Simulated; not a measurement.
# Optical response of a layer of CaH2O2 (model structure), part 2 of 2

Wanted: the polarisability per area and the absorbance of a CaH2O2 (model structure) sheet. The cell was made here by substitution or stacking, whether or not such a phase is known.

DFT, PBE, plane-wave PAW, default files, scalar-relativistic, independent-particle optical response without local fields.

So far: Starting point; Relaxation.

### Step 3. Ground state and bands

First the ground state: is it a metal or has it a gap?

This step: DFT, PBE, plane-wave PAW, default files, scalar-relativistic, ground state.

The cell differs from the one that the last finished run ended in (c 32.502 → 19.200 Å).

The input, input.yaml:

```yaml
crystal:
  lattice:
    - [3.6294924128, -0.0001074754, 0.0]
    - [1.8146531353, 3.143286367, 0.0]
    - [0.0, 0.0, 19.2]
  atoms:
    - { symbol: Ca, position: [0.3333, 0.3333, 0.5] }
    - { symbol: O, position: [-3.89582e-05, -3.89582e-05, 0.5590301059] }
    - { symbol: O, position: [0.6666389582, 0.6666389582, 0.4409698941] }
    - { symbol: H, position: [0.9999637569, 0.9999637569, 0.6093774166] }
    - { symbol: H, position: [0.6666362431, 0.6666362431, 0.3906225834] }
kpoints:
  mp_grid: { grid: [8, 8, 1] }
  band_path:
    path:
      - [0.0, 0.0, 0.0]
      - [0.33334473, -0.33334473, 0.0]
      - [0.66665527, 0.33334473, 0.0]
      - [0.5, 0.5, 0.0]
      - [0.0, 0.0, 0.0]
    npoints: 15
scf:
  occupations: { method: fermi_dirac, width: 0.05 }
  n_extra_bands: 9
hamiltonian:
  xc: pbe
  pseudopotentials: { kind: paw }
output:
  forces: true
  stress: true
  populations: true
  write_bands: true
  write_density: true
  write_potential: true
  elf: true
  volumetric_format: npy
```

Run with:

```
> dft run input.yaml --threads 4 --pin off --max-ram 8192MiB --backend cpu --events-out ev --progress --plain --runs-dir out
```

Numbers of over 12 decimals in the logs are rounded to 6 here.

Output:

```text
[...]
Crystal: 5 atoms, lattice volume = 219.048 Å³
Basis set: ecut = 420 eV, 4205 PW (Γ), exchange–correlation on 50×50×270 points (8 copies of the dense FFT grid, shifted against one another)
Bands: 21, of which v1, the nominal top of the filled ones, is band 12 counted from 1 (11 counted from 0)
Symmetry: 4 space group operations
[...]
k-points: 21 of 64
[...]
SCF iter   1: F=—  HF=-2987.860542 eV  |F-HF|=—  |Δ(HF+E_count)|=         —  Δρ=1.33e-3  dr2=3.91e-3  ethr=1.77e-3  ⟨swp⟩=10.1  Hψ=3291  notcnv=0  defer=5
[...]
SCF iter   7: F=-2987.861198 eV  HF=-2987.861198 eV  |F-HF|=7.75e-9  |Δ(HF+E_count)|=   6.28e-8  Δρ=2.35e-6  dr2=1.32e-8  ethr=4.17e-10  ⟨swp⟩=16.5  Hψ=3391  notcnv=0
SCF 1 converged in 7 iterations: F = -2987.861198 eV  dr2 = 1.32e-8
[...]
NSCF: frozen V_eff on 61 k-points
WARN: The output density's exchange-correlation potential varies sharply where the density is thin. Do not read a vacuum level from v_tot or v_xc, or from such a field of the output density. On a cell that repeats whose density bears no net charge and no dipole along the vacuum's axis use v_es (v_loc + v_h of the components); under efield.dipole_correction with no amplitude use v_es + v_field, which holds any externa [...]
SCF converged after 7 iterations
Free energy (F): -2987.861198 eV
[...]
Internal energy: -2987.861198 eV  (E = F + TS)
E sigma→0 (E₀):  -2987.861198 eV
Fermi energy:    -1.129498 eV
[...]
--- Forces (eV/Å), atoms counted from 1 ---
  atom   1  Ca     0.00000000     0.00000000     0.00000000
  atom   2  O     -0.00001126    -0.00000650    -0.00124000
  atom   3  O      0.00001126     0.00000650     0.00124000
  atom   4  H     -0.00000415    -0.00000240     0.00073032
  atom   5  H      0.00000415     0.00000240    -0.00073032
  max |Σ_I F_I| component: 0.00e0 eV/Å
--- Stress (GPa, compression-positive) ---
        0.011231       0.000469      -0.000033
        0.000469       0.010690      -0.000019
       -0.000033      -0.000019      -0.000377
  P = ⅓ Tr σ = 0.0072 GPa (0.072 kbar)
--- Band table (eV; the first three rows and the last of 21) ---
  k-point 0: bands = [... 8 lower, -3.9610, -3.9609, -3.0220, -3.0219, 0.6939, 1.0729, 2.0808, 2.9445, ... 5 higher]
  k-point 1: bands = [... 8 lower, -3.9214, -3.9112, -3.2875, -3.0832, 0.9926, 1.2710, 2.3303, 3.1609, ... 5 higher]
  k-point 2: bands = [... 8 lower, -3.8777, -3.8259, -3.7944, -3.2261, 1.7519, 1.8839, 3.0549, 3.8198, ... 5 higher]
  k-point 20: bands = [... 8 lower, -4.5014, -3.8142, -3.6833, -3.4270, 3.5715, 4.0021, 4.0261, 4.4333, ... 5 higher]
--- Löwdin populations: 5 sites ---
  site symbol       q [e]
     0     Ca      8.2925
     1      O      7.0574
     2      O      7.0574
     3      H      0.6234
     4      H      0.6234
  spilling = 0.014415 (of n_electrons = 24.000000)
```

The job ended after 2.4 s (4 threads of Intel Xeon Platinum 8375C at 2.90GHz (Ice Lake), shared host; peak memory 0.64 GiB).

Reading the cycles: dr2 is the Hartree energy of the density residual (eV), the measure of convergence; HF is the Harris–Foulkes estimate of the energy, which meets the free energy F at convergence.

Read-outs, printed or worked out from the files:

* free energy: -2987.8612 eV
* Fermi energy: -1.129 eV
* gap by band count: 3.716 eV
* electrons: 24
* symmetry operations: 4
* gap on the k-mesh: 3.716 eV
* gap on the path: 3.716 eV
* least direct gap on the path: 3.716 eV

There is a gap, 3.72 eV on the path, so no carriers' term is needed.

The electronic bands at the labelled points (eV, zero at the Fermi level; v1 is the highest filled band, c1 the lowest empty one):

```tsv
point	v4	v3	v2	v1	c1	c2	c3	c4
Γ	-2.83	-2.83	-1.89	-1.89	1.82	2.20	3.21	4.07
0.53 of the way	-2.91	-2.67	-2.67	-2.23	3.35	3.44	4.67	5.37
X	-3.06	-2.92	-2.92	-2.27	5.43	5.54	5.54	6.37
0.47 of the way	-3.37	-2.69	-2.54	-2.30	4.71	5.13	5.16	5.57
A1	-3.06	-2.92	-2.92	-2.27	5.43	5.54	5.54	6.37
0.53 of the way	-3.28	-2.86	-2.52	-2.37	4.98	5.28	5.32	5.72
Y	-3.37	-2.69	-2.55	-2.30	4.70	5.13	5.16	5.56
0.47 of the way	-2.80	-2.68	-2.68	-2.12	3.01	3.13	4.32	5.06
Γ	-2.83	-2.83	-1.89	-1.89	1.82	2.20	3.21	4.07
```

ELF in the ca plane at fractional y = 0.667, with atoms of O and H within 0.2 Å of it. It is the smooth field of the valence electrons, not physical close to the nuclei.

Ten even steps from '0' (0.00) to '9' (0.97), each cell a mean:
```
00000000000000002345773000121000000000000000
00000000000000036877887300000000000000000000
00000000000000159997468510000000000000000000
00000000000000148997678400000000000000000000
00000000000000024566886200010000000000000000
00000000000000001124541000232100000000000000
00000000000000000001100111354210000000000000
00000000000000000000001211354211000000000000
00000000000000000012210001343210000000000000
```
Atoms in or near the plane, at fractional coordinates: O at (0.44, 0.67), H at (0.39, 0.67).

Electrostatic potential energy in the ca plane at fractional y = 0.667, with atoms of O and H within 0.2 Å of it. With pseudopotentials it is smooth inside the atoms' cores, unlike the true potential.

Ten even steps from '0' (-18 eV) to '9' (3 eV), each cell a mean:
```
99999999999999999999888888999999999999999999
99999999999999988653017999999999999999999999
99999999999999986000002999999999999999999999
99999999999999987210004999999999999999999999
99999999999999998887458889999999999999999999
99999999999999999999998778999999999999999999
99999999999999999999986567899999999999999999
99999999999999999999986557899999999999999999
99999999999999999999987667899999999999999999
```
Atoms in or near the plane, at fractional coordinates: O at (0.44, 0.67), H at (0.39, 0.67).

### Step 4. Spectrum

The spectrum is a sum over vertical transitions between filled and empty bands at the fixed density, so many empty bands are needed.

This step: DFT, PBE, plane-wave PAW, default files, scalar-relativistic, independent-particle optical response without local fields.

input.yaml, the sections that differ from step 3:

```yaml
kpoints:
  mp_grid: { grid: [8, 8, 1] }
scf:
  occupations: { method: fixed }
output:
  optics:
    e_range: [0, 15]
    de: 0.05
    sigma: 0.05
    nscf_kmesh: { grid: [12, 12, 1] }
    bands: { spectra_wanted_up_to: 15 }
# crystal, hamiltonian: as in step 3
```

Output:

```text
[...]
Crystal: 5 atoms, lattice volume = 219.048 Å³
Basis set: ecut = 420 eV, 4205 PW (Γ)
Bands: 17, of which v1, the nominal top of the filled ones, is band 12 counted from 1 (11 counted from 0)
Symmetry: 4 space group operations
[...]
k-points: 21 of 64
[...]
SCF iter   1: F=—  HF=-2987.861240 eV  |F-HF|=—  |Δ(HF+E_count)|=         —  Δρ=1.32e-3  dr2=3.78e-3  ethr=1.77e-3  ⟨swp⟩=5.7  Hψ=1823  notcnv=0  defer=52
[...]
SCF iter  10: F=-2987.861409 eV  HF=-2987.861409 eV  |F-HF|=4.09e-12  |Δ(HF+E_count)|=  1.00e-11  Δρ=1.07e-8  dr2=1.17e-13  ethr=1.00e-12  ⟨swp⟩=3.0  Hψ=730  notcnv=0
SCF 1 converged in 10 iterations: F = -2987.861409 eV  dr2 = 1.17e-13
[...]
output.optics: what the bands over the 53 summed would add to eps1, eps2 and the energy-loss function is held between a lower and an upper bound (9 Lanczos steps). eps1, eps2 and their loss function (loss_summed_bands) are given on every row as the summed bands alone make them. Along an axis, on a row where the two bounds hold the loss function to about 1 % of the greater of itself and 0.5 % of |1/eps|, its cell (loss_completed) is given, with the completed eps1 and eps2 that it is formed of (a cell that is left empty reads nan in the table and null in the record). The two bounds hold it so along every axis on all 301 rows up to 15.000 eV. [rest of the remark cut]
SCF converged after 10 iterations
Free energy (F): -2987.861409 eV
[...]
Internal energy: -2987.861409 eV  (E = F + TS)
E sigma→0 (E₀):  -2987.861409 eV
Fermi energy:    -3.021825 eV
[...]
--- Band table (eV; the first three rows and the last of 21) ---
  k-point 0: bands = [... 8 lower, -3.9610, -3.9608, -3.0220, -3.0218, 0.6940, 1.0733, 2.0184, 2.9104, ... 1 higher]
  k-point 1: bands = [... 8 lower, -3.9214, -3.9111, -3.2874, -3.0832, 0.9925, 1.2715, 2.2674, 3.1274, ... 1 higher]
  k-point 2: bands = [... 8 lower, -3.8776, -3.8258, -3.7943, -3.2261, 1.7517, 1.8845, 2.9916, 3.7889, ... 1 higher]
  k-point 20: bands = [... 8 lower, -4.5013, -3.8142, -3.6832, -3.4270, 3.5717, 4.0029, 4.0269, 4.4334, ... 1 higher]
```

Run time: 15 s. Hardware: 4 threads; peak memory 1.2 GiB; 57 s of CPU time.

Numbers from this step:

| Quantity | Value |
| --- | --- |
| static polarisability along x | 0.6842 Å |
| onset (0.5 % absorbance, or the direct gap if higher) | 3.719 eV |
| strongest absorbance peak | 10.74 eV |
| peak absorbance | 10.75 % |
| least direct gap on the mesh | 3.716 eV |
| bands summed | 53 |
| spectra valid up to | 20.32 eV |
| program's estimate of the k-sum error in Im epsilon | 0.06 % |
| electrons in the f-sum | 11.76 |

The absorbance of the free sheet, E ∥ x or y has structure finer than the step of the table below, so its rows give means over 0.5 eV, whole bins alone (the curve runs from 0 to 15 eV). Peaks (eV: height): 7.30: 5.85, 7.90: 5.68, 10.20: 10.7, 10.75: 10.7, 11.85: 5.37, 13.25: 4.37, 14.35: 5.81.

Table of absorbance of the free sheet, E ∥ x or y by photon energy; means over each step:

photon energy (eV), absorbance of the free sheet, E ∥ x or y (%) and a bar from the least value:
```
      3.0        0.0 
      3.5        0.1 
      4.0        0.8 ###
      4.5        0.6 ##
      5.0        0.7 ##
      5.5        1.0 ###
      6.0        0.9 ###
      6.5        1.2 ####
      7.0        3.2 ##########
      7.5        4.7 ###############
      8.0        5.0 ################
      8.5        3.8 ############
      9.0        3.4 ###########
      9.5        5.0 ################
     10.0        7.2 #######################
     10.5        9.2 ##############################
     11.0        5.5 ##################
     11.5        3.8 #############
     12.0        4.0 #############
     12.5        3.0 ##########
     13.0        3.2 ###########
     13.5        3.5 ###########
     14.0        4.4 ##############
     14.5        4.2 #############
```

The Im polarisability per area, E ∥ x or y has structure finer than the step of the table below, so its rows give means over 0.5 eV, whole bins alone (the curve runs from 0 to 15 eV). Peaks (eV: height): 7.30: 1.34, 7.90: 1.20, 10.20: 1.84, 10.75: 1.75, 11.85: 0.752, 13.15: 0.541, 14.35: 0.675.

Table of Im polarisability per area, E ∥ x or y by photon energy; means over each step:

```tsv
photon energy (eV)	Im polarisability per area, E ∥ x or y (Å)
3.0	0
3.5	0.0319
4.0	0.323
4.5	0.214
5.0	0.235
5.5	0.281
6.0	0.227
6.5	0.294
7.0	0.735
7.5	1.04
8.0	1.03
8.5	0.728
9.0	0.619
9.5	0.865
10.0	1.22
10.5	1.53
11.0	0.843
11.5	0.547
12.0	0.545
12.5	0.386
13.0	0.405
13.5	0.425
14.0	0.511
14.5	0.472
```

Table of Re polarisability per area, E ∥ x or y by photon energy:

photon energy (eV), Re polarisability per area, E ∥ x or y (Å) and a bar from the least value:
```
      0.0       0.68 ####################
      0.5       0.69 ####################
      1.0       0.69 ####################
      1.5       0.71 ####################
      2.0       0.73 #####################
      2.5       0.76 #####################
      3.0       0.81 ######################
      3.5       0.94 ########################
      4.0       0.83 ######################
      4.5       0.78 #####################
      5.0       0.95 ########################
      5.5       0.81 ######################
      6.0       0.88 #######################
      6.5       1.19 ############################
      7.0       1.36 ##############################
      7.5       0.89 #######################
      8.0       0.49 #################
      8.5       0.40 ################
      9.0       0.66 ####################
      9.5       0.53 ##################
     10.0       0.75 #####################
     10.5      -0.19 #######
     11.0      -0.65 
     11.5      -0.13 ########
     12.0      -0.37 ####
     12.5      -0.09 ########
     13.0       0.14 ############
     13.5      -0.08 ########
     14.0       0.10 ###########
     14.5      -0.22 ######
     15.0      -0.09 ########
```

### Step 5. Static response with local fields

A static field by perturbation theory: the induced potential is included, and the Born charges come with it.

This step: DFT, PBE, plane-wave PAW, default files, scalar-relativistic, static field response by perturbation theory with local fields.

input.yaml, as its differences from that of step 4:

```diff
@@ -11,2 +11,3 @@
     - { symbol: H, position: [0.6666362431, 0.6666362431, 0.3906225834] }
+  periodic: [true, true, false]
 kpoints:
@@ -18,8 +19,2 @@
   pseudopotentials: { kind: paw }
-output:
-  optics:
-    e_range: [0, 15]
-    de: 0.05
-    sigma: 0.05
-    nscf_kmesh: { grid: [12, 12, 1] }
-    bands: { spectra_wanted_up_to: 15 }
+dielectric: {}
```

Output:

```text
[...]
Warning: crystal.symmetry: narrowed to the stabiliser of the run's FFT grids — unitary ops 4 → 2. A dielectric: run reduces its k-points by its symmetry operations and, unless it solves one direction alone, fills in the field directions that it does not solve by them, which is exact only for operations that map its FFT grids onto themselves: under any other, a row that it fills in would bear another direction's share of the grids' error, or an atom's Born charges a like atom's. Excluded: 2 operations. The run can therefore solve more perturbations, solve them on more k-points, or both, and cost more. [rest of the remark cut]
[...]
Crystal: 5 atoms, lattice volume = 367.363 Å³
Basis set: ecut = 420 eV, 7091 PW (Γ), exchange–correlation on 50×50×432 points (8 copies of the dense FFT grid, shifted against one another)
Bands: 17, of which v1, the nominal top of the filled ones, is band 12 counted from 1 (11 counted from 0)
Symmetry: 4 space group operations
k-points: 34 of 64 (irreducible under 1 space group operation, time reversal used)
[...]
SCF iter   1: F=—  HF=-2987.860517 eV  |F-HF|=—  |Δ(HF+E_count)|=         —  Δρ=9.74e-4  dr2=3.62e-3  ethr=1.77e-3  ⟨swp⟩=7.1  Hψ=3192  notcnv=0  defer=113
[...]
SCF iter   8: F=-2987.861250 eV  HF=-2987.861250 eV  |F-HF|=1.46e-11  |Δ(HF+E_count)|=  6.38e-10  Δρ=2.21e-7  dr2=9.61e-11  ethr=1.00e-12  ⟨swp⟩=16.1  Hψ=4713  notcnv=0
SCF 1 converged in 8 iterations: F = -2987.861250 eV  dr2 = 9.61e-11
[...]
DFPT response loops at Γ: preconditioner auto → none (the input reference at scf.mixing.eps_inf says where Resta's filter doesn't serve); β = 0.50; Broyden in place of MSR1
SCF converged after 8 iterations
Free energy (F): -2987.861250 eV
[...]
Internal energy: -2987.861250 eV  (E = F + TS)
E sigma→0 (E₀):  -2987.861250 eV
Fermi energy:    -4.922784 eV
[...]
--- Band table (eV; the first three rows and the last of 34) ---
  k-point 0: bands = [... 8 lower, -5.8620, -5.8618, -4.9229, -4.9228, -1.2042 (-1.2042°), -0.8356 (-0.8356°), 0.2192, 0.2734, ... 1 higher]
  k-point 1: bands = [... 8 lower, -5.8223, -5.8120, -5.1884, -4.9841, -0.9050 (-0.9050°), -0.6365 (-0.6365°), 0.4641, 0.5064, ... 1 higher]
  k-point 2: bands = [... 8 lower, -5.7785, -5.7268, -5.6953, -5.1270, -0.1453 (-0.1453°), -0.0218 (-0.0218°), 1.1838, 1.2089, ... 1 higher]
  k-point 33: bands = [... 8 lower, -6.4021, -5.7150, -5.5841, -5.3278, 1.6708, 2.1017 (2.1017°), 2.1250 (2.1251°), 2.5326, ... 1 higher]
  ° read free of the cell's end (the report's vacuum.weakly_bound_levels)
--- Dielectric response (ions clamped): 2 representative field directions + reference, on 34 of 64 k-points (Σ response iterations 16) ---
  ε∞ (high-frequency dielectric tensor):
        1.254859    -0.000002    -0.000001
       -0.000002     1.254861    -0.000001
       -0.000001    -0.000000     1.100851
  α∞ (the layer's polarisability for a field applied outside it; Å, Gaussian; ε∞ is over the cell's 32.200 Å):
        0.653053    -0.000006    -0.000002
       -0.000006     0.653059    -0.000001
       -0.000002    -0.000001     0.258421
  Born effective charges Z* (e; rows j = field, columns β = displacement):
    site 0:
         2.40636   -0.00002   -0.00002
        -0.00002    2.40639   -0.00001
        -0.00002   -0.00001    0.78212
    site 1:
        -1.50789    0.00001    0.00002
         0.00001   -1.50790    0.00001
         0.00001    0.00001   -0.42871
    site 2:
        -1.50789    0.00001    0.00002
         0.00001   -1.50790    0.00001
         0.00001    0.00001   -0.42871
    site 3:
         0.30471    0.00001   -0.00001
         0.00001    0.30470   -0.00001
        -0.00000   -0.00000    0.03765
    site 4:
         0.30471    0.00001   -0.00001
         0.00001    0.30470   -0.00001
        -0.00000   -0.00000    0.03765
  Z* charge neutrality: 2.241e-5 e pre-enforcement
  k-mesh period / interband length: 29.0 Å / 1.07 Å = 27.15 at k = (0.0000, 0.0000, 0.0000), direct gap 3.719 eV — 14 or more, which is no proof of convergence; an axis of the mesh has one division: compare the results on two meshes, or along an axis of vacuum in a longer cell
```

Run time: 18 s. Hardware: 4 threads; peak memory 1.2 GiB.

This step gave:

* static polarisability along x: 0.6531 Å

Polarisability per area with local fields (Å):

```
0.6531 0.0000 0.0000
0.0000 0.6531 0.0000
0.0000 0.0000 0.2584
```

Diagonal elements. Born, by row:

```tsv
atom	Z*xx (e)	Z*yy (e)	Z*zz (e)
Ca1	2.406	2.406	0.782
O2	-1.508	-1.508	-0.429
O3	-1.508	-1.508	-0.429
H4	0.305	0.305	0.038
H5	0.305	0.305	0.038
```

The principal values of the polarisability per area with local fields are 0.2584, 0.6531 and 0.6531 Å.

### Step 6. What came out

| Property | Result |
| --- | --- |
| gap on the path | 3.72 eV |
| least direct gap on the path | 3.72 eV |
| static polarisability along x | 0.684 Å |
| onset (0.5 % absorbance, or the direct gap if higher) | 3.72 eV |
| strongest absorbance peak | 10.7 eV |
| peak absorbance | 10.7 % |
| static polarisability along x (static response with local fields) | 0.653 Å |

At this level (PBE, independent particles) the CaH2O2 sheet has a static in-plane polarisability of 0.68 Å (0.65 Å with local fields) and absorbs 0.0 % of green light at normal incidence. The gap on the path is direct, 3.72 eV. In the base run the highest peak of the absorbance is 10.7 % of normally incident light, at 10.74 eV (E ∥ x, up to 15 eV). With local fields and the functional's kernel the static response is 0.653 against 0.684 for independent particles (-5 %). In the base spectrum excitons and phonon-assisted transitions are missing, and so are local fields; PBE gaps are as a rule too small, which pulls the onset down and the polarisability up. In the base run ε includes the program's bounded estimate of what the bands above those summed add. In the base run the cell is 19.2 Å high, and the in-plane polarisability is (ε − 1) times that height over 4π; a run in another cell uses its own height.

[Logs are printed without paths, hosts, clocks, repeated set-up lines and the standing remarks that a program may print on its own settings, such as how far it seeks lower states.]

[Hosts, paths, dates, database ids (printed as entryN), source tags and the programs' standing remarks are cut or masked in the printed files.]
